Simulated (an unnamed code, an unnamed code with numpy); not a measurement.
# MgO (Periclase): Seebeck coefficient, 900 K against p-type doping, fitted and tested on a withheld row

The database entry behind the starting cell differs from later determinations by our own check (about 0.1 % long), so it need not match the best structure at ambient conditions.

System: MgO (Periclase), 1 Mg and 1 O in the cell, space group Fm-3m. Cell as run: a = 2.982, b = 2.982, c = 2.982 Å, angles 60.0, 60.0, 60.0°, 2 atoms. From the study “Band extrema and thermoelectric coefficients of MgO (Periclase)”.

Method: DFT PBEsol, scalar-relativistic, plane waves, norm-conserving pseudopotentials (unnamed code). Settings shared by all rows: cutoff 1142.88 eV, Gaussian occupations. Semilocal functionals usually give gaps that are too small, and light masses that are too light along with them. Without spin–orbit coupling the valence top is threefold; the coupling would split off one band and change the heavy-hole masses.

Boltzmann transport in rigid bands with a constant relaxation time, without phonon drag. Mean of the diagonal.

Results; the value marked ? is withheld:

```
p-type doping (cm⁻³)  Seebeck coefficient, 900 K (μV/K)
            1.000e17                                  ?
            1.000e18                              857.9
            3.000e18                              763.3
            1.000e19                              659.6
            3.000e19                              565.0
            1.000e20                              461.6
            3.000e20                              368.0
            1.000e21                              267.8
```

**Question.** Choose a law, fit it, and give the withheld Seebeck coefficient, 900 K (p-type doping = 1.000e17 cm⁻³).

**Law.** For a non-degenerate semiconductor the Seebeck coefficient moves by (k/e) ln 10 = 198 μV/K for each decade of carriers, a straight line in log10 n. Only rows with |S| over 200 μV/K (a picked bound, near the onset of degeneracy) and past any maximum of |S| are used. In symbols, S = c0 + c1 log10 n, with Seebeck coefficient, 900 K in μV/K.

**Fit.** Least squares on 7 rows: the means are 19.4901 for log10 n and 563.314 for the value; the sums about the means are Sxx = 7.00091 and Sxy = -1379.6. So c1 = Sxy/Sxx = -197.06 and c0 = 563.314 − c1 × 19.4901 = 4404.03.

```
p-type doping (cm⁻³)  log10 n  computed     fit  computed − fit
            1.000e18       18     857.9  856.95            0.95
            3.000e18   18.477     763.3  762.95            0.35
            1.000e19       19     659.6  659.89           -0.29
            3.000e19   19.477     565.0  565.89           -0.89
            1.000e20       20     461.6  462.83           -1.23
            3.000e20   20.477     368.0  368.83           -0.83
            1.000e21       21     267.8  265.77            2.03
```

The slope is -197 μV/K a decade, 99 % of the non-degenerate 198.

**Prediction.** At p-type doping = 1.000e17 cm⁻³, log10 n = 17, so the law predicts 1054.01 μV/K. The computed value is 1056.4 μV/K, 2.39 above the prediction (0.2 % of it). The row lies beyond the fitted rows, so this is an extrapolation. The miss is 2.2 times the rms residual of the fit, 1.08.

Wall times in the study that this comes from, which may hold more runs than are used here (unnamed code, PBEsol, MgO, 2 atoms, cutoff 1142.9 eV), all on 4 threads of Arm Neoverse V1, shared host:

| run | k-mesh | dense mesh | wall time |
| --- | --- | --- | --- |
| SCF | 8×8×8 | – | 1.2 s |
| SCF | 10×10×10 | – | 1.2 s |
| SCF, dense-mesh levels and bands, from a saved state | 10×10×10 | 20×20×20 | 3.4 s |
| SCF and states at listed k-points, from a saved state | 10×10×10 | – | 1.8 s |

[Launcher and loader lines and one remark on files are left out of these logs.]

[Logs are printed without paths, hosts, clocks, repeated set-up lines and the standing remarks that a program may print on its own settings, such as how far it seeks lower states.]

[Hosts, paths, dates, database ids (printed as entryN), source tags and the programs' standing remarks are cut or masked in the printed files.]
